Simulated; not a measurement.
Consider Sr2TaGaO6 (I4/m).

The structure is tetragonal, space group I4/m (No. 87). Conventional cell: a = 5.575 Å, b = 5.575 Å, c = 7.895 Å, α = 90.00°, β = 90.00°, γ = 90.00°. Nearest to Sr lie 12 O at 2.70 to 2.89 Å. Nearest to Ta lie 6 O at 1.97 to 1.98 Å. Nearest to Ga lie 6 O at 1.97 to 1.98 Å. O has 1 Ga at 1.97 Å and 1 Ta at 1.97 Å and 4 Sr at 2.79 Å nearest. Nearest to O lie 1 Ga at 1.98 Å and 1 Ta at 1.98 Å and 4 Sr at 2.70 to 2.89 Å. Farther neighbours and most contacts between anions are not listed.

```
Sr Ta Ga O
1.0
    -2.78769    2.78769    3.94745
     2.78769   -2.78769    3.94745
     2.78769    2.78769   -3.94745
Sr Ta Ga O
2 1 1 6
Direct
  0.75000 0.25000 0.50000
  0.25000 0.75000 0.50000
  0.50000 0.50000 0.00000
  0.00000 0.00000 0.00000
  0.24990 0.24990 0.00000
  0.75010 0.75010 0.00000
  0.23270 0.26710 0.49980
  0.26710 0.76730 0.03440
  0.76730 0.73290 0.50020
  0.73290 0.23270 0.96560
```

The cell and positions come from the Crystallography Open Database and are kept as given unless a step says otherwise. Spin-orbit coupling is left out unless a run names it.

Gaps computed with an electronic-structure code without a self-energy: r2SCAN 4.57 eV and PBE0 6.41 eV. The mean ε∞ by r2SCAN perturbation theory is 4.15.

Estimate the G0W0@r2SCAN gap with 4×4×4 mesh, 563 empty bands, screening to 160 eV, PAW set soft_1 files.

About 5.99 eV: on its mesh the run moves the gap from 4.57 eV by +1.43 eV. Among the scalar-relativistic levels given, PBE0 is nearest (+0.42 eV). One-shot corrections scale roughly with one over ε∞, here 0.24. Bands and cutoff are finite, so the gap is not at the basis limit. The miss can reach some tenths of an eV and take either sign; the mesh is an error of its own. The many-body steps are scalar-relativistic: spin-orbit coupling is not in them.

Wall times in the study that this comes from, which may hold more runs than are used here (Sr2TaGaO6, 10 atoms), all on 1 × NVIDIA H100 80GB HBM3 (shared by up to 6 runs) with 2 threads of AMD EPYC 7R13 (Zen 3), shared host:

| run | level | k-mesh | cutoff | empty bands | screening cutoff | frequencies | wall time |
| --- | --- | --- | --- | --- | --- | --- | --- |
| SCF and bands | r2SCAN | 6×6×6 | 500 eV | – | – | – | 20 s |
| G0W0 | r2SCAN | 4×4×4 | 500 eV | 563 | 160 eV | contour deformation | 97 s |
| dielectric response | r2SCAN | 6×6×6 | 500 eV | – | – | – | 2.1 min |
| SCF and bands | PBE0 | 4×4×4 | 420 eV | – | – | – | 43 s |

[Paths, hosts, dates, memory and timing lines, banners, echoed tables and standing remarks are left out of the program output.]

[Logs are printed without paths, hosts, clocks, repeated set-up lines and the standing remarks that a program may print on its own settings, such as how far it seeks lower states.]

[Runs of the session that timed out or met a known fault of the program may be left out.]

[Cells called generated may have been cut or substituted from an entry of the Crystallography Open Database or the Materials Project.]

[Hosts, paths, dates, database ids (printed as entryN), source tags and the programs' standing remarks are cut or masked in the printed files.]
